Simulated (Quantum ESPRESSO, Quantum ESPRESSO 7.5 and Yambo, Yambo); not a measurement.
# BN (Fmm2): G0W0 on several meshes in Yambo

How does the mesh move the gap of BN (Fmm2)?

Method: LDA and many-body steps on it, plane waves, in Quantum ESPRESSO 7.5 and Yambo 5.3.0.

## Step 1: The structure

Symmetry: Fmm2, No. 42, orthorhombic system. Conventional cell: a = 2.503 Å, b = 6.991 Å, c = 4.332 Å, α = 90.00°, β = 90.00°, γ = 90.00°. B has 3 N at 1.44 Å nearest. Nearest to N lie 3 B at 1.44 Å. Farther neighbours and most contacts between anions are not listed.

The cell and positions are those that the Materials Project relaxed with its own functionals (PBE, PBE+U or r2SCAN), kept fixed. This is not the form that BN usually takes at ambient conditions.

## Step 2: Empty states on the mesh, 6×6×6 mesh, 227 bands

This step: Quantum ESPRESSO 7.5; DFT, LDA, plane waves, norm-conserving pseudopotentials.

The sums over transitions need many empty states on a uniform mesh; this step solves for them.

The input, pw.in:

```
&control
  calculation = 'nscf'
  prefix = 'x'
  outdir = 'o'
  pseudo_dir = 'pseudo'
/
&system
  ibrav = 0
  nat = 2
  ntyp = 2
  ecutwfc = 72.0
  nbnd = 227
  force_symmorphic = .true.
/
&electrons
  conv_thr = 1e-9
  electron_maxstep = 80
  diago_full_acc = .true.
  diago_thr_init = 5e-6
/
ATOMIC_SPECIES
  B 10.81 B.upf
  N 14.007 N.upf
CELL_PARAMETERS angstrom
  0.0000000000 3.4953158300 2.1660912400
  1.2516321000 -0.0000000000 2.1660912400
  1.2516321000 3.4953158300 0.0000000000
ATOMIC_POSITIONS crystal
  B 0.0000486500 0.0000486500 0.9999513500
  N 0.6666666667 0.6666666667 0.3333333333
K_POINTS automatic
  6 6 6 0 0 0
```

Command:

```bash
$ OMP_NUM_THREADS=1 mpirun -n 4 pw.x -nk 4 -in pw.in > pw.out
```

What it wrote:

```text
Program PWSCF v.7.5 starts

     This program is part of the open-source Quantum ESPRESSO suite
     for quantum simulation of materials; please cite
         "P. Giannozzi et al., J. Phys.:Condens. Matter 21 395502 (2009);
         "P. Giannozzi et al., J. Phys.:Condens. Matter 29 465901 (2017);
         "P. Giannozzi et al., J. Chem. Phys. 152 154105 (2020);
     in publications or presentations arising from this work. More details at

     Atomic positions and unit cell read from directory:
     o/x.save/

     Message from routine setup:
[...]
k = 0.5476 0.1961-0.3164 (  1326 PWs)   bands (ev):

[...]
131.3657 132.3408 134.7508 135.1669 136.8007 138.2658 140.7829 141.3622
     [... 17 further rows ...]
   284.1679 285.0823 285.6713 286.2775 286.8013 287.4573 287.9617 289.4757
   290.9053 291.9826 292.2770

          k =-0.8213-0.2941 0.4746 (  1316 PWs)   bands (ev):

     [... further k-points ...]

     highest occupied, lowest unoccupied level (ev):     4.0346    7.7149

     XML data file, pseudopotentials, collected wavefunctions

=------------------------------------------------------------------------------=
   JOB DONE.
=------------------------------------------------------------------------------=
```

The job ended after 46 s (4 MPI ranks of Arm Neoverse V1, shared host; peak memory 0.3 GiB).

Numbers from this step:

| Quantity | Value |
| --- | --- |
| gap | 3.680 eV |
| k of the valence top | -0.5, 0.3333, -0.1667 |
| k of the conduction bottom | 0, -0.5, -0.5 |
| least direct gap | 4.442 eV |
| k points computed | 46 |
| lowest point of the top converged band, above the valence top | 281.6864 eV |

On this mesh the gap is 3.680 eV.

The density comes from a self-consistent run that is not shown.

## Step 3: Conversion and set-up

This step: Yambo 5.3.0; conversion and set-up on LDA, plane waves, norm-conserving pseudopotentials.

The states are converted to the many-body program's format and the q mesh is built.

Command:

```bash
$ (cd o/x.save; p2y > p2y.log; mv SAVE ../..); yambo > setup.log
```

What it wrote:

```text
 Yambo, version 5.3.0

 [02] CORE Variables Setup
 =========================

  [02.01] Unit cells
  ==================

  Cell kind             :  Unknown
  Atoms in the cell     :  B  N
  number of B  atoms    :  1
  number of N  atoms    :  1

  List of atomic masses
  Mass of B     :  10.81000
  Mass of N     :  14.00700

  List of atomic coordinates    : [cc]
  B1       :   2.36524      6.60519     0.398280E-3  order 1
  N1       :  2.365242  6.605190  5.457759  order 2

  Alat factors          :  6.605190  4.093319  6.605190 [a.u.]
[...]
Q [ 1]         [rlu]:  0.000000  0.000000  0.000000
 Q [ 2]         [rlu]: -0.82778E-16 -0.27266E-16  0.16667
 Q [ 3]         [rlu]: -0.12939E-15 -0.46124E-16  0.33333
[...]
Q [ 8]         [rlu]:  0.11082E-15  0.16667     -0.33333
 Q [ 9]         [rlu]:  0.73880E-16  0.16667     -0.16667
 Q [10]         [rlu]: -0.11772E-15  0.33333      0.33333
     [... 34 further rows ...]
 Q [45]         [rlu]:  0.500000  0.333333 -0.166667
 Q [46]         [rlu]: -0.50000     -0.50000     -0.21554E-16

  [03.01] X indexes
  =================

   [03.01.01] Sigma indexes
   ========================

 [06] Game Over & Game summary
```

## Step 4: 6×6×6

G0W0 replaces the xc potential by the self-energy, built once from these orbitals. Only a window of levels is corrected, while the sums run over the empty bands that the input names.

This step: G0W0 on LDA, plane waves, norm-conserving pseudopotentials.

The input, gw2.in:

```
HF_and_locXC
gw0
dyson
ppa
em1d
rim_cut
RandQpts= 1000000
RandGvec= 1 RL
EXXRLvcs= 72 Ry
VXCRLvcs= 288 Ry
Chimod= "HARTREE"
% BndsRnXp
 1 | 95 |
%
NGsBlkXp= 17 Ry
% LongDrXp
 1 | 1 | 1 |
%
% GbndRnge
 1 | 95 |
%
DysSolver= "n"
ExtendOut
PPAPntXp= 27.21138 eV
% QPkrange
 45 | 45 | 3 | 6 |
 13 | 13 | 3 | 6 |
 10 | 10 | 3 | 6 |
 1 | 1 | 3 | 6 |
%
```

Command:

```bash
$ OMP_NUM_THREADS=1 mpirun -n 4 yambo -F gw2.in -J gw2 -C gw2 > gw2.log
```

What it wrote:

```text
 Yambo, version 5.3.0

 [02] CORE Variables Setup
 =========================

  [... cell, symmetries and grids as in the set-up ...]

  [02.05] Energies & Occupations
  ==============================

  [X] === General ===
  [X] Electronic Temperature                        :  0.000000  0.000000 [eV K]
  [X] Bosonic    Temperature                        :  0.000000  0.000000 [eV K]
  [X] Finite Temperature mode                       : no
  [X] El. density                                   :  0.42210E+24 [cm-3]
  [X] Fermi Level                                   :  4.034550 [eV]

  [X] === Gaps and Widths ===
  [X] Conduction Band Min                           :  3.680383 [eV]
  [X] Valence Band Max                              :  0.000000 [eV]
  [X] Filled Bands                                  :   4
  [X] Empty Bands                                   :    5  227
  [X] Direct Gap                                    :  4.442459 [eV]
  [X] Direct Gap localized at k                     :  10
  [X] Indirect Gap                                  :  3.680383 [eV]
  [X] Indirect Gap between kpts                     :   45   13
  [X] Last valence band width                       :  4.042802 [eV]
  [X] 1st conduction band width                     :  5.561481 [eV]

 [03] Transferred momenta grid and indexing
 ==========================================

 IBZ Q-points                                      :   46
 BZ  Q-points                                      :  216

 K/Q-points units:
 rlu = crystal or reduced units; cc = cartesian coordinates; iku = interal k-units

 Q [ 1]         [rlu]:  0.000000  0.000000  0.000000
 Q [ 2]         [rlu]: -0.82778E-16 -0.27266E-16  0.16667
 Q [ 3]         [rlu]: -0.12939E-15 -0.46124E-16  0.33333
 Q [ 4]         [rlu]:  0.66247E-16  0.10736E-16 -0.50000
 Q [ 5]         [rlu]: -0.51873E-16  0.16667      0.16667
 Q [ 6]         [rlu]: -0.11600E-15  0.16667      0.33333
 Q [ 7]         [rlu]:  0.75432E-16  0.16667     -0.50000
 Q [ 8]         [rlu]:  0.11082E-15  0.16667     -0.33333
 Q [ 9]         [rlu]:  0.73880E-16  0.16667     -0.16667
 Q [10]         [rlu]: -0.11772E-15  0.33333      0.33333
     [... 34 further rows ...]
 Q [45]         [rlu]:  0.500000  0.333333 -0.166667
 Q [46]         [rlu]: -0.50000     -0.50000     -0.21554E-16

 [04] Coloumb potential Random Integration (RIM)
 ===============================================

  [04.01] RIM initialization
  ==========================

  * Diagonal components only detected *

  8 x (sBL volume)        :  0.071831 [a.u.]
  sBZ random points       :  1000000
  Points outside the sBZ  :   7991667
  RL volume               :  1.939426 [a.u.]
  Integrated volume       :  1.941448 [a.u.]

  [04.02] RIM integrals
  =====================

  Gamma point sphere radius             :  0.075403 [a.u.]
  Points outside the sphere             :   799626
  [Int_sBZ(q=0) 1/q^2]*(Vol_sBZ)^(-1/3) =:  7.572149
                                 should be <:  7.795600

  Summary of Coulomb integrals for non-metallic bands |Q|[au] RIM/Bare

  Q [1] 0.100000E-4 0.971336 * Q [14] 0.158542 0.868248
  Q [19] 0.255831 1.116805 * Q [2] 0.267679 1.099636
  Q [9] 0.300973 1.053053 * Q [32] 0.317083 0.967442
  Q [15] 0.349174 1.022031 * Q [31] 0.407420 1.006907
  Q [5] 0.442744 1.040188 * Q [23] 0.450056 1.035930
  Q [20] 0.470274 1.029907 * Q [33] 0.471661 1.000445
[...]
Q [28] 0.830414 1.009136 * Q [10] 0.885489 1.010488
  Q [45] 0.886040 1.010185 * Q [24] 0.899570 1.009800
  Q [39] 0.900113 1.009487 * Q [13] 0.902920 1.006272

 [05] Dipoles
 ============

  [05.01] Setup: observables and procedures
  =========================================

 [06] Dynamic Dielectric Matrix (PPA)
 ====================================

 [WR./gw2//ndb.pp]---------------------------------------------------------------
  Brillouin Zone Q/K grids (IBZ/BZ)                :   46  216   46  216
  RL vectors                                       :  1979 [WF]
  Coulomb cutoff potential                         : none
  Electronic Temperature                           :  0.000000 [K]
  Bosonic    Temperature                           :  0.000000 [K]
  PPA    diel. fun.  energies                      : Slater exchange(X)+Perdew & Wang(C)
  wavefunctions                                    : Slater exchange(X)+Perdew & Wang(C)
  Global Gauge                                     : length
  X matrix size                                    :  155
  X band range                                     :    1   95
  X e/h energy range                               : -1.000000 -1.000000 [eV]
  X Time ordering                                  : R
  X Hxc Kernel                                     : HARTREE
  X Drude frequency                                :  0.000000  0.000000
  X poles                                          :  100.0000 [o/o]
  RL vectors in the sum                            :  1979
  [r,Vnl] included                                 : yes
  Field direction                                  :  0.577350E-5  0.577350E-5  0.577350E-5
  BZ energy Double Grid                            : no
  BZ energy DbGd points                            : 0
  BZ Q point size factor                           : -1.000000
  X Optical Averaged directions                    : none

 [07] Local Exchange-Correlation + Non-Local Fock
 ================================================

 [VXC] Plane waves :  10505
 [EXS] Plane waves :  1309

 QP @ state[ 1 ] K range:  1  1
 QP @ state[ 1 ] b range:   3   6
 QP @ state[ 2 ] K range:  10  10
 QP @ state[ 2 ] b range:   3   6
 QP @ state[ 3 ] K range:  13  13
 QP @ state[ 3 ] b range:   3   6
 QP @ state[ 4 ] K range:   45   45
 QP @ state[ 4 ] b range:   3   6

 [xc] Functional : Slater exchange(X)+Perdew & Wang(C)
 [xc] LIBXC used to calculate xc functional
  PP Number of Atomic Species                      :  2
  NLCC RL compoments                               :  10505
  PP Number of Atomic Species                      :  2
  NLCC RL compoments                               :  10505

 [xc] E_xc :  -3.636132 [Ha]
      E_xc :  -7.272263 [Ry]

  Local XC kind (lXC) : Slater exchange(X)+Perdew & Wang(C)
  Non-Local XC kind (nlXC) : Hartree-Fock

  Corrections @ K [1] :  [eV]
 <3|nlXC|3> = -22.62063  0.75123E-17 <3|lXC|3> = -18.18891  0.000000
 <4|nlXC|4> = -22.65896  0.22292E-16 <4|lXC|4> = -18.20675  0.18882E-15
 <5|nlXC|5> = -4.060882 -0.25491E-17 <5|lXC|5> = -8.586310  0.000000
 <6|nlXC|6> = -7.387177 -0.41905E-18 <6|lXC|6> = -14.33156 -0.18882E-15

  Corrections @ K [10] :  [eV]
 <3|nlXC|3> = -22.63124  0.68589E-17 <3|lXC|3> = -15.99922 -0.47204E-16
 <4|nlXC|4> = -19.47780 -0.15530E-16 <4|lXC|4> = -16.22678 -0.56645E-15
[...]
Corrections @ K [13] :  [eV]
[...]
Corrections @ K [45] :  [eV]
[...]
<4|nlXC|4> = -19.69606 -0.18576E-16 <4|lXC|4> = -16.53119 -0.18882E-15
 <5|nlXC|5> = -5.813975 -0.50474E-17 <5|lXC|5> = -11.38521  0.000000
 <6|nlXC|6> = -4.814170  0.11514E-18 <6|lXC|6> = -11.26791 -0.47204E-16

 [08] Dyson equation: Newton solver
 ==================================

  [08.01] G0W0 (W PPA)
  ====================

  [  GW  ] Bands range     :    1   95
  [GW/PPA] G damping       :  0.100000 [eV]

  QP @ state[ 1 ] K range:  1  1
  QP @ state[ 1 ] b range:   3   6
  QP @ state[ 2 ] K range:  10  10
  QP @ state[ 2 ] b range:   3   6
  QP @ state[ 3 ] K range:  13  13
  QP @ state[ 3 ] b range:   3   6
  QP @ state[ 4 ] K range:   45   45
  QP @ state[ 4 ] b range:   3   6

   Sc/G bands                                       :    1   95
   Sc/G damping                                     :  0.100000 ev
   Sc bands terminator                              : no
   Sx RL components                                 :  1309

   QP @ state[ 1 ] K range                          :  1  1
   QP @ state[ 1 ] b range                          :   3   6
   QP @ state[ 2 ] K range                          :  10  10
   QP @ state[ 2 ] b range                          :   3   6
   QP @ state[ 3 ] K range                          :  13  13
   QP @ state[ 3 ] b range                          :   3   6
   QP @ state[ 4 ] K range                          :   45   45
   QP @ state[ 4 ] b range                          :   3   6
   GF energies kind                                 : Slater exchange(X)+Perdew & Wang(C)
   GF WF`s kind                                     : Slater exchange(X)+Perdew & Wang(C)
   Xs energies kind                                 : Slater exchange(X)+Perdew & Wang(C)
   Xs WF`s kind                                     : Slater exchange(X)+Perdew & Wang(C)

 [11] Game Over & Game summary
```

Numbers from this step:

* G0W0 gap on the mesh: 5.412 eV
* starting gap on the mesh: 3.680 eV
* k of the valence top: -0.5, 0.3333, -0.1667
* k of the conduction bottom: 0, -0.5, -0.5
* least direct G0W0 gap on the computed points: 6.270 eV
* Z at the valence top: 0.8081
* Z at the conduction bottom: 0.8421

The gap on the mesh goes from 3.68 eV to 5.41 eV, a correction of +1.73 eV.

## Step 5: Empty states on the mesh, 4×4×4 mesh, 95 bands

This step: Quantum ESPRESSO 7.5; DFT, LDA, plane waves, norm-conserving pseudopotentials.

pw.in: that of step 2 with these lines changed.

```diff
@@ -11,3 +11,3 @@
   ecutwfc = 72.0
-  nbnd = 227
+  nbnd = 95
   force_symmorphic = .true.
@@ -31,2 +31,2 @@
 K_POINTS automatic
-  6 6 6 0 0 0
+  4 4 4 0 0 0
```

Command:

```bash
$ OMP_NUM_THREADS=1 mpirun -n 4 pw.x -nk 4 -in pw.in > pw.out
```

What it wrote:

```text
[banner, memory and clock lines left out]
Program PWSCF v.7.5 starts

     Atomic positions and unit cell read from directory:
     o/x.save/

     Message from routine setup:
     using ibrav=0 with symmetry is DISCOURAGED, use correct ibrav instead

     G-vector sticks info

     bravais-lattice index     =            0
     lattice parameter (alat)  =       7.7707  a.u.
     unit-cell volume          =     127.8988 (a.u.)^3
     number of atoms/cell      =            2
     number of atomic types    =            2
     number of electrons       =         8.00
[...]
k = 0.4107 0.1471-0.2373 (  1331 PWs)   bands (ev):

[...]
151.8589 152.8628 154.0777 155.5203 156.0605 157.9046 158.9339

          k =-0.8213-0.2941 0.4746 (  1316 PWs)   bands (ev):

[...]
134.1054 134.6207 135.8665 136.0476 137.9010 139.4765 141.8158 143.9157
   144.4627 146.0323 147.0809 150.2796 150.5488 151.5973 152.4996 154.5878
   155.4254 155.9827 156.2370 157.2747 157.5856 158.8334 160.4782

          k = 0.8213 0.0000 0.0000 (  1332 PWs)   bands (ev):

     [... further k-points ...]

     highest occupied, lowest unoccupied level (ev):     3.5150    7.7149

     XML data file, pseudopotentials, collected wavefunctions
```

It took 6 s on 4 MPI ranks; peak memory 0.22 GiB.

Numbers from this step:

```
gap                                                           : 4.200 eV
k of the valence top                                          : -0.5, -0.5, 0
k of the conduction bottom                                    : 0, -0.5, -0.5
least direct gap                                              : 5.170 eV
k points computed                                             : 18
lowest point of the top converged band, above the valence top : 146.0907 eV
```

On this mesh the gap is 4.200 eV.

[end of part 1 of 2]

[Paths, hosts, dates, memory and timing lines, banners, echoed tables and standing remarks are left out of the program output.]

[Logs are printed without paths, hosts, clocks, repeated set-up lines and the standing remarks that a program may print on its own settings, such as how far it seeks lower states.]

[Runs of the session that timed out or met a known fault of the program may be left out.]

[Hosts, paths, dates, database ids (printed as entryN), source tags and the programs' standing remarks are cut or masked in the printed files.]
